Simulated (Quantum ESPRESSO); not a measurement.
# C K ELNES/XANES of TaC (Fm-3m) from DFT, part 2 of 4

What does one-electron theory with a core hole give for the C K edge of TaC (Fm-3m)?

Quantum ESPRESSO 7.5; X-ray absorption near-edge structure, plane-wave PAW PBE, one-electron final states by a Lanczos continued fraction.

So far. Step 2 (The field without a hole): The mesh shows no gap, so the system is treated as a metal and the core electron is put at the Fermi level (neutral cell). Step 3 (Spectrum without a core hole, C atom 2): Main maxima below 24 eV (height): 3.6 eV (1.32), 6.4 eV (0.86), 8.4 eV (1.18), 10.0 eV (1.94), 12.2 eV (2.06) and 12.8 eV (2.07).

The database entry behind the starting cell differs from later determinations by our own check (0.1 to 0.3 % short, probably kX units), so it need not match the best structure at ambient conditions.

### Step 6. The atom with a core hole

Level of this step: all-electron atom with a core hole and its PAW potential, PBE, scalar-relativistic (Quantum ESPRESSO).

The final state has one core electron fewer, so a PAW data set is made for an atom with that hole.

C.pbe-n-kjpaw-1sch.ld1.in

```
&input
   title='C', zed=6., rel=1, iswitch=3, dft='PBE',
   config='1s1 2s2 2p3'
/
&inputp
   file_pseudopw='C.pbe-n-kjpaw-1sch.UPF', author='',
   lpaw=.true.,
   pseudotype=3,
   lloc=-1,
   rcloc=0.9,
   which_augfun='PSQ',
   rmatch_augfun_nc=.true.,
   nlcc=.true.,
   new_core_ps=.true.,
   rcore=0.7,
   tm=.true.,
   zval=5,
   lgipaw_reconstruction=.true., use_paw_as_gipaw=.true.
/
4
2S  1  0  2.00  0.00  1.00  1.20  0.0
2S  1  0  0.00  3.00  1.00  1.20  0.0
2P  2  1  3.00  0.00  0.90  1.40  0.0
2P  2  1  0.00  0.05  0.90  1.40  0.0
```

On the command line:

```sh
> ld1.x < C.pbe-n-kjpaw-1sch.ld1.in > C.pbe-n-kjpaw-1sch.ld1.out
```

The program printed:

```text
     [... banner and references ...]
PAW data will be used for GIPAW calculation
     --------------------------- All-electron run ----------------------------

     C
     scalar relativistic calculation

     atomic number is  6.00
     dft =PBE   lsd =0 sic =0 latt =0  beta=0.20 tr2=1.0E-14
     Exchange-correlation= PBE
                           (   1   4   3   4   0   0   0)
     mesh =1073 r(mesh) = 100.30751 a.u. xmin = -7.00 dx = 0.01250
     1 Ry =  13.60569312 eV, c = 137.03599908

     n l     nl                  e(Ry)          e(Ha)          e(eV)
     1 0     1S 1( 1.00)       -23.4640       -11.7320      -319.2436
     2 0     2S 1( 2.00)        -1.1962        -0.5981       -16.2757
     2 1     2P 1( 3.00)        -0.5604        -0.2802        -7.6246

     final scf error:  8.3E-15 reached in  33 iterations

     Etot =     -54.202028 Ry,     -27.101014 Ha,    -737.456164 eV

     Ekin =      53.964171 Ry,      26.982085 Ha,     734.219949 eV
     Encl =    -129.273525 Ry,     -64.636763 Ha,   -1758.855915 eV
     Eh   =      28.846477 Ry,      14.423239 Ha,     392.476314 eV
     Exc  =      -7.739151 Ry,      -3.869575 Ha,    -105.296512 eV

     normalization and overlap integrals

     s(1S/1S) =  1.000000  <r> =   0.2573  <r2> =    0.0891  r(max) =   0.1688
     s(1S/2S) = -0.000136
     s(2S/2S) =  1.000000  <r> =   1.4172  <r2> =    2.4371  r(max) =   1.0868
     s(2P/2P) =  1.000000  <r> =   1.4636  <r2> =    2.8156  r(max) =   0.9712

     ------------------------ End of All-electron run ------------------------

     --------------------- Generating PAW atomic setup --------------------

      Generating local potential from pseudized AE potential:
      Matching radius rcloc =   0.9000

[...]
(   1   4   3   4   0   0   0)
     mesh =1073 r(mesh) = 100.30751 a.u. xmin = -7.00 dx = 0.01250
     1 Ry =  13.60569312 eV, c = 137.03599908

     n l     nl                  e(Ry)          e(Ha)          e(eV)
[...]
final scf error:  8.3E-15 reached in  33 iterations

     Etot =     -54.202028 Ry,     -27.101014 Ha,    -737.456164 eV

     Ekin =      53.964171 Ry,      26.982085 Ha,     734.219949 eV
     Encl =    -129.273525 Ry,     -64.636763 Ha,   -1758.855915 eV
     Eh   =      28.846477 Ry,      14.423239 Ha,     392.476314 eV
     Exc  =      -7.739151 Ry,      -3.869575 Ha,    -105.296512 eV

     normalization and overlap integrals

     s(1S/1S) =  1.000000  <r> =   0.2573  <r2> =    0.0891  r(max) =   0.1688
     s(1S/2S) = -0.000136
     s(2S/2S) =  1.000000  <r> =   1.4172  <r2> =    2.4371  r(max) =   1.0868
     s(2P/2P) =  1.000000  <r> =   1.4636  <r2> =    2.8156  r(max) =   0.9712

     ------------------------ End of All-electron run ------------------------

     ---------------------- Testing the pseudopotential ----------------------

     C
     scalar relativistic calculation

     atomic number is  6.00   valence charge is  5.00
     dft = SLA  PW   PBX  PBC   lsd =0 sic =0 latt =0  beta=0.20 tr2=1.0E-14
     mesh =1073 r(mesh) = 100.30751 xmin = -7.00 dx = 0.01250

     n l     nl             e AE (Ry)        e PS (Ry)    De AE-PS (Ry)
     1 0     2S   1( 2.00)       -1.19625       -1.19626        0.00001
     2 1     2P   1( 3.00)       -0.56040       -0.56040        0.00000

     eps = 5.7E-17  iter =  4

     Etot =     -54.202028 Ry,     -27.101014 Ha,    -737.456164 eV
     Etotps =   -21.866405 Ry,     -10.933203 Ha,    -297.507603 eV

     Ekin =      19.284242 Ry,       9.642121 Ha,     262.375480 eV
     Encl =     -49.376826 Ry,     -24.688413 Ha,    -671.805944 eV
     Ehrt =      15.965327 Ry,       7.982664 Ha,     217.219341 eV
     Ecxc =      -7.739148 Ry,      -3.869574 Ha,    -105.296479 eV
     (Ecc =      -0.331590 Ry,      -0.165795 Ha,      -4.511508 eV)

     ---------------------- End of pseudopotential test ----------------------
```

Wall time 0.84 s (1 MPI rank of Intel Xeon 6975P-C (Granite Rapids), shared host); peak memory 0.12 GiB.

Removing the core electron and adding it to the valence shell costs the free atom 290.2 eV.

### Step 7. Supercell with XCH, C atom 2

The holes are 5.4 Å apart. The excited electron is kept in the cell, where it fills the lowest empty states and screens the hole.

scf.in

```
&control
   calculation='scf', prefix='x', pseudo_dir='../pp', outdir='tmp', tprnfor=.true.
/
&system
   ibrav=0, nat=12, ntyp=3, nbnd=64
   ecutwfc=43, ecutrho=360
   occupations='smearing', smearing='mv', degauss=0.015
/
&electrons
   conv_thr=1.2e-07, electron_maxstep=120
   mixing_beta=0.5
/
ATOMIC_SPECIES
Ta 1.0 Ta.pbe-spn-kjpaw.UPF
C0 1.0 C.pbe-n-kjpaw-1sch.UPF
C 1.0 C.pbe-n-kjpaw.UPF
CELL_PARAMETERS angstrom
  2.22300000 4.44600000 2.22300000
  4.44600000 -2.22300000 -2.22300000
  -2.22300000 4.44600000 -2.22300000
ATOMIC_POSITIONS crystal
Ta   0.00000000 0.00000000 0.00000000
Ta   0.50000000 0.33333333 0.16666667
Ta   0.00000000 0.66666667 0.33333333
Ta   0.00000000 0.33333333 0.66666667
Ta   0.50000000 0.66666667 0.83333333
Ta   0.50000000 0.00000000 0.50000000
C0   0.75000000 0.00000000 0.75000000
C    0.25000000 0.33333333 0.91666667
C    0.75000000 0.66666667 0.08333333
C    0.75000000 0.33333333 0.41666667
C    0.25000000 0.66666667 0.58333333
C    0.25000000 0.00000000 0.25000000
K_POINTS automatic
5 6 6 0 0 0
```

On the command line:

```sh
> OMP_NUM_THREADS=1 mpirun --oversubscribe --bind-to none -np 4 pw.x -nk 4 -in scf.in > scf.out
```

The program printed:

```text
     [... banner and references ...]
[banner, memory and clock lines left out]
using ibrav=0 with symmetry is DISCOURAGED, use correct ibrav instead

     G-vector sticks info

     bravais-lattice index     =            0
     lattice parameter (alat)  =      10.2900  a.u.
     unit-cell volume          =     889.6030 (a.u.)^3
     number of atoms/cell      =           12
     number of atomic types    =            3
     number of electrons       =       103.00
     number of Kohn-Sham states=           64
     kinetic-energy cutoff     =      43.0000  Ry
     charge density cutoff     =     360.0000  Ry
     scf convergence threshold =      1.2E-07
     mixing beta               =       0.5000
     number of iterations used =            8  plain     mixing
     Exchange-correlation= SLA  PW   PBX  PBC
                           (   1   4   3   4   0   0   0)

     celldm(1)=  10.289966  celldm(2)=   0.000000  celldm(3)=   0.000000
     celldm(4)=   0.000000  celldm(5)=   0.000000  celldm(6)=   0.000000

     crystal axes: (cart. coord. in units of alat)
               a(1) = (   0.408248   0.816497   0.408248 )
               a(2) = (   0.816497  -0.408248  -0.408248 )
               a(3) = (  -0.408248   0.816497  -0.408248 )

     reciprocal axes: (cart. coord. in units 2 pi/alat)
               b(1) = (  0.612372  0.612372  0.612372 )
               b(2) = (  0.816497 -0.000000 -0.816497 )
               b(3) = ( -0.204124  0.612372 -1.020621 )

     PseudoPot. #1 for Ta:     Pseudo is Projector augmented-wave + core cor, Zval = 13.0

     ../pp/C.pbe-n-kjpaw-1sch.UPF
     Pseudo is Projector augmented-wave + core cor, Zval =  5.0
[...]
iteration # 11     ecut=    43.00 Ry     beta= 0.50
     Davidson diagonalization with overlap
     ethr =  2.13E-10,  avg # of iterations =  3.4

     End of self-consistent calculation

          k = 0.0000 0.0000 0.0000 (  4251 PWs)   bands (ev):

   -48.7435 -48.7086 -48.6840 -48.6714 -48.6643 -48.6642 -15.6861 -15.5190
   -15.4985 -15.4522 -15.4362 -15.4356 -15.3823 -15.3181 -15.3170 -15.1679
   -15.1149 -15.1059 -15.1056 -15.0235 -15.0202 -14.9536 -14.9499 -14.9487
[...]
18.9520  19.0553  19.1034  20.5149  20.6796  20.8031  20.8031  21.4122
    21.4511  21.6292  21.6434  22.6398  22.6630  22.8266  22.8523  23.3642

     [... bands of 54 further k-points ...]

     the Fermi energy is    20.2423 ev

!    total energy              =   -4478.18995767 Ry
     total all-electron energy =   -187695.585131 Ry
     estimated scf accuracy    <       0.00000005 Ry
     smearing contrib. (-TS)   =       0.00006929 Ry
     internal energy E=F+TS    =   -4478.19002696 Ry

     The total energy is F=E-TS. E is the sum of the following terms:
     one-electron contribution =     -22.10370707 Ry
     hartree contribution      =      84.84476088 Ry
     xc contribution           =    -273.49296268 Ry
     ewald contribution        =    -694.70417531 Ry
     one-center paw contrib.   =   -3572.73394278 Ry

     convergence has been achieved in  11 iterations

     Forces acting on atoms (cartesian axes, Ry/au):

     atom    1 type  1   force =     0.00125705    0.03473396    0.00125705
     atom    2 type  1   force =     0.00196808    0.00182058   -0.03202690
     atom    3 type  1   force =    -0.00196808   -0.00182058    0.03202690
[...]
atom   11 type  3   force =    -0.00242518    0.00000000    0.00242518
     atom   12 type  3   force =     0.00000000    0.00000000    0.00000000

     Total force =     0.081106     Total SCF correction =     0.000253

     XML data file, charge density, pseudopotentials, collected wavefunctions
```

Elapsed: 65 s, on 4 MPI ranks; peak memory 0.27 GiB.

Energy with the hole: -2553728.532 eV, cores included.

### Step 8. Spectrum with XCH, C atom 2

The Lanczos recursion gives the spectrum without computing empty bands; each polarisation needs a run of its own on the full k mesh. xe0 is set between filled and empty states, and states below it are cut, here at the Fermi level, which holds the excited electron. The file of filecore holds the core orbital, taken from the hole-free data set.

xspectra.in

```
&input_xspectra
   calculation='xanes_dipole', edge='K'
   prefix='x', outdir='tmp', xiabs=2, xe0=20.2423
   xonly_plot=.false., x_save_file='xanes.sav'
   xniter=3000, xcheck_conv=20, xerror=0.005
   xcoordcrys=.false., xepsilon(1)=1, xepsilon(2)=0, xepsilon(3)=0
/
&plot
   xnepoint=413, xemin=-10, xemax=45, terminator=.true., cut_occ_states=.true.
   xgamma=0.4
/
&pseudos
   filecore='../C.wfc'
/
&cut_occ
   cut_desmooth=0.1, cut_stepl=0.05, cut_stepu=0.05, cut_ierror=1e-5
/
6 7 7 0 0 0
```

xspectra_1.in, as its differences from xspectra.in of step 8:

```diff
@@ -5,3 +5,3 @@
    xniter=3000, xcheck_conv=20, xerror=0.005
-   xcoordcrys=.false., xepsilon(1)=1, xepsilon(2)=0, xepsilon(3)=0
+   xcoordcrys=.false., xepsilon(1)=0, xepsilon(2)=1, xepsilon(3)=0
 /
```

On the command line:

```sh
> OMP_NUM_THREADS=1 mpirun --oversubscribe --bind-to none -np 4 xspectra.x -nk 4 -in xspectra.in > xspectra.out
```

The program printed:

```text
     [... banner and references ...]
Reading input_file

     calculation: xanes_dipole

     xepsilon  [cartesian coordinates]:   1.000000   0.000000   0.000000

     xonly_plot: FALSE
        => complete calculation: Lanczos + spectrum plot

     filecore (core-wavefunction file): ../C.wfc

     main plot parameters:
        cut_occ_states: TRUE
        gamma_mode:  constant
        -> using xgamma [eV]:  0.40
        xemin [eV]: -10.00
        xemax [eV]:  45.00
        xnepoint:  413
        xe0 [eV]:  20.242300 (energy zero read in input file)

     WARNING: variable ef_r is obsolete

                      Reading SCF save directory: x.save

     tmp/x.save/

     Exchange-correlation= PBE
                           (   1   4   3   4   0   0   0)

     G-vector sticks info

                           Getting the Fermi energy

     From SCF save directory:
        ehomo [eV]:   20.5857 (highest occupied level)
        elumo [eV]:   20.6076 (lowest occupied level)
        ef    [eV]:   20.5857

     -> ef (in eV) will be written in x_save_file

                           Energy zero of the spectrum

     -> ef will NOT be used as energy zero of the spectrum
       (because xe0 read in input file)

     G-vector sticks info

     bravais-lattice index     =            0
     lattice parameter (alat)  =      10.2900  a.u.
     unit-cell volume          =     889.6030 (a.u.)^3
     number of atoms/cell      =           12
     number of atomic types    =            3
     number of electrons       =       103.00
     number of Kohn-Sham states=           64
     kinetic-energy cutoff     =      43.0000  Ry
     charge density cutoff     =     360.0000  Ry
     Exchange-correlation= PBE
                           (   1   4   3   4   0   0   0)

     celldm(1)=  10.289966  celldm(2)=   0.000000  celldm(3)=   0.000000
     celldm(4)=   0.000000  celldm(5)=   0.000000  celldm(6)=   0.000000

     crystal axes: (cart. coord. in units of alat)
               a(1) = (   0.408248   0.816497   0.408248 )
               a(2) = (   0.816497  -0.408248  -0.408248 )
               a(3) = (  -0.408248   0.816497  -0.408248 )

     reciprocal axes: (cart. coord. in units 2 pi/alat)
               b(1) = (  0.612372  0.612372  0.612372 )
               b(2) = (  0.816497 -0.000000 -0.816497 )
               b(3) = ( -0.204124  0.612372 -1.020621 )

     PseudoPot. #1 for Ta:     Pseudo is Projector augmented-wave + core cor, Zval = 13.0

     ../pp/C.pbe-n-kjpaw-1sch.UPF
     Pseudo is Projector augmented-wave + core cor, Zval =  5.0
     Shape of augmentation charge: PSQ
     Using radial grid of 1073 points,  4 beta functions with:
                l(1) =   0
                l(2) =   0
                l(3) =   1
                l(4) =   1
     Q(r) pseudized with 0 coefficients

     ../pp/C.pbe-n-kjpaw.UPF
     Pseudo is Projector augmented-wave + core cor, Zval =  4.0
     Shape of augmentation charge: PSQ
     Using radial grid of 1073 points,  4 beta functions with:
                l(1) =   0
                l(2) =   0
                l(3) =   1
                l(4) =   1
     Q(r) pseudized with 0 coefficients

     atomic species   valence    mass     pseudopotential
     Ta               13.00     1.00000     Ta( 1.00)
     C0                5.00     1.00000     C ( 1.00)
     C                 4.00     1.00000     C ( 1.00)

      4 Sym. Ops., with inversion, found

   Cartesian axes

     site n.     atom                  positions (alat units)
         1        Ta     tau(   1) = (   0.0000000   0.0000000   0.0000000  )
         2        Ta     tau(   2) = (   0.4082483   0.4082483   0.0000000  )
         3        Ta     tau(   3) = (   0.4082483  -0.0000000  -0.4082483  )
         4        Ta     tau(   4) = (  -0.0000000   0.4082483  -0.4082483  )
         5        Ta     tau(   5) = (   0.4082483   0.8164966  -0.4082483  )
         6        Ta     tau(   6) = (   0.0000000   0.8164966   0.0000000  )
         7        C0     tau(   7) = (  -0.0000000   1.2247449  -0.0000000  )
[...]
12        C      tau(  12) = (   0.0000000   0.4082483   0.0000000  )

     number of k points=   294  Marzari-Vanderbilt smearing, width (Ry)=  0.0150

     Number of k-points >= 100: set verbosity='high' to print them.

     Dense  grid:   102427 G-vectors     FFT dimensions: (  64,  64,  64)

     Smooth grid:    33849 G-vectors     FFT dimensions: (  48,  45,  48)

     The potential is recalculated from file :
     tmp/x.save/charge-density

     Starting wfcs are   84 atomic wfcs
     Checking if some PAW data can be deallocated...

               Reading core wavefunction file for the absorbing atom

     ../C.wfc successfully read

                              Attributing the PAW radii
                     for the absorbing atom [units: Bohr radius]

        PAW proj 1: r_paw(l= 0)= 1.80  (1.5*r_cut)
        PAW proj 2: r_paw(l= 0)= 1.80  (1.5*r_cut)
        PAW proj 3: r_paw(l= 1)= 2.10  (1.5*r_cut)
        PAW proj 4: r_paw(l= 1)= 2.10  (1.5*r_cut)

        NB: The calculation will not necessary use all these r_paw values.
            - For a edge in the electric-dipole approximation,
              only the r_paw(l=1) values are used.
            - For a K edge in the electric-quadrupole approximation,
              only the r_paw(l=2) values are used.

            - For a L2 or L3 edge in the electric-quadrupole approximation,

              all projectors (s, p and d) are used.

     init_gipaw_1: projectors nearly linearly dependent:
     ntyp =  1, l/n1/n2 =  1 2 1  0.99601458
     init_gipaw_1: projectors nearly linearly dependent:
     ntyp =  1, l/n1/n2 =  2 2 1  0.99577867
     init_gipaw_1: projectors nearly linearly dependent:
     ntyp =  3, l/n1/n2 =  1 2 1  0.99428698

                          Starting XANES calculation
                     in the electric dipole approximation

     Method of calculation based on the Lanczos recursion algorithm
        - STEP 1: Construction of a kpoint-dependent Lanczos basis,
          in which the Hamiltonian is tridiagonal (each 'iter'
          corresponds to the calculation of one more Lanczos vector)
        - STEP 2: Calculation of the cross-section as a continued fraction
          averaged over the k-points.

     ... Begin STEP 1 ...

        Radial transition matrix element(s) used in the calculation of the
        initial vector of the Lanczos basis (|tilde{phi}_abs> normalized)
        | For PAW proj. (l=1) #1: radial matrix element =   0.218918376
        | For PAW proj. (l=1) #2: radial matrix element =   0.251777661

NB: the    74 k-point are not all listed below because npool=  4
        |-------------------------------------------------------------
        ! k-point #     1:  ( 0.0000,  0.0000,  0.0000),  0.0068,   1
        |-------------------------------------------------------------
 okvan= T
        |   Norm of the initial Lanczos vector: 0.17029698E+00
        |   Estimated error at iter     20:   1.00705326
        |   Estimated error at iter     40:   0.61056662
        |   Estimated error at iter     60:   0.41884811
        |   Estimated error at iter     80:   0.26682552
        |   Estimated error at iter    100:   0.23109227
[...]
!   => CONVERGED at iter    340 with error=  0.00220641
        |-------------------------------------------------------------
        ! k-point #     2:  (-0.0292,  0.0875, -0.1458),  0.0068,   1
        |-------------------------------------------------------------
 okvan= T
        |   Norm of the initial Lanczos vector: 0.17029744E+00
[...]
!   => CONVERGED at iter    460 with error=  0.00224859
        |-------------------------------------------------------------
     [... 71 further k-points ...]
        ! k-point #    74:  ( 0.3645,  0.3645, -0.6853),  0.0068,   1
        |-------------------------------------------------------------
 okvan= T
        |   Norm of the initial Lanczos vector: 0.17029654E+00
[...]
|   Estimated error at iter    400:   0.00940828
        |   Estimated error at iter    420:   0.00524459
        |   Estimated error at iter    440:   0.00524749
        !   => CONVERGED at iter    460 with error=  0.00471639

     Results of STEP 1 successfully written in x_save_file
     x_save_file name:
     ->  xanes.sav
     x_save_file version:  2

     ... End STEP 1 ...

     ... Begin STEP 2 ...

     The spectrum is calculated using the following parameters:
        xe0 [eV]:   20.2423
        the occupied states are elimintate from the spectrum
        xemin [eV]: -10.00
        xemax [eV]:  45.00
        xnepoint:  413
        constant broadening parameter [eV]:    0.400
        Core level energy [eV]:  -284.2
         (from electron binding energy of neutral atoms in X-ray data booklet)

     Cross-section successfully written in xanes.dat

     ... End STEP 2 ...

                                END JOB XSpectra
```

Elapsed: 3.4 min, on 4 MPI ranks; peak memory 0.16 GiB; 14 min of CPU time.

The C K spectrum, C atom 2, excited-electron core hole (neutral cell) (energy from the energy zero of the input (xe0, at the border of filled and empty states); intensity scaled to a mean of 1 over the first 20 eV; the points at xe0, where the cut of filled states can leave a spike, are interpolated):

| E (eV) | intensity |
| --- | --- |
| -2.0 | 0.07 |
| -1.5 | 0.09 |
| -1.0 | 0.14 |
| -0.5 | 0.24 |
| 0.0 | 0.55 |
| 0.5 | 0.86 |
| 1.0 | 1.06 |
| 1.5 | 1.18 |
| 2.0 | 1.37 |
| 2.5 | 1.52 |
| 3.0 | 1.61 |
| 3.5 | 1.39 |
| 4.0 | 1.04 |
| 4.5 | 0.87 |
| 5.0 | 0.89 |
| 5.5 | 0.92 |
| 6.0 | 0.99 |
| 6.5 | 1.10 |
| 7.0 | 1.29 |
| 7.5 | 1.42 |
| 8.0 | 1.56 |
| 8.5 | 1.78 |
| 9.0 | 2.03 |
| 9.5 | 1.85 |
| 10.0 | 1.46 |
| 10.5 | 1.33 |
| 11.0 | 1.58 |
| 11.5 | 1.63 |
| 12.0 | 1.30 |
| 12.5 | 1.08 |
| 13.0 | 0.97 |
| 13.5 | 0.79 |
| 14.0 | 0.62 |
| 14.5 | 0.49 |
| 15.0 | 0.44 |
| 15.5 | 0.47 |
| 16.0 | 0.54 |
| 16.5 | 0.55 |
| 17.0 | 0.42 |
| 17.5 | 0.30 |
| 18.0 | 0.19 |
| 18.5 | 0.16 |
| 19.0 | 0.19 |
| 19.5 | 0.28 |
| 20.0 | 0.39 |
| 20.5 | 0.43 |
| 21.0 | 0.38 |
| 21.5 | 0.31 |
| 22.0 | 0.27 |
| 22.5 | 0.24 |
| 23.0 | 0.25 |
| 23.5 | 0.35 |
| 24.0 | 0.58 |
| 24.5 | 0.81 |
| 25.0 | 0.66 |
| 25.5 | 0.48 |
| 26.0 | 0.48 |
| 26.5 | 0.61 |
| 27.0 | 0.89 |
| 27.5 | 1.14 |
| 28.0 | 1.12 |
| 28.5 | 1.30 |
| 29.0 | 1.47 |
| 29.5 | 1.30 |
| 30.0 | 1.13 |
| 30.5 | 0.90 |
| 31.0 | 0.70 |
| 31.5 | 0.55 |
| 32.0 | 0.48 |

Main maxima below 24 eV (height): 2.9 eV (1.61), 9.1 eV (2.05), 11.2 eV (1.70), 16.3 eV (0.58) and 20.4 eV (0.43). 

The total-energy difference is 289.31 eV. One term is added: -6.71 eV, since the hole is spin-paired here and a spin-polarised one costs that much less in the free atom (computed apart). The photon energy is then 282.60 eV. The functional leaves an error of a few eV in such absolute values.

[end of part 2 of 4]

[Banner, clock and machine lines of the logs are left out without a mark of their own.]

[Logs are printed without paths, hosts, clocks, repeated set-up lines and the standing remarks that a program may print on its own settings, such as how far it seeks lower states.]

[Hosts, paths, dates, database ids (printed as entryN), source tags and the programs' standing remarks are cut or masked in the printed files.]

[Lists of maxima count a maximum above −3 eV only where it reaches 4 % of the highest in the window and stands out from its surroundings by 2 % of it (1.5 % where it reaches 55 %); shoulders and weaker maxima are passed over, and of the rest the first, up to two pre-edge ones and the few strongest are named.]
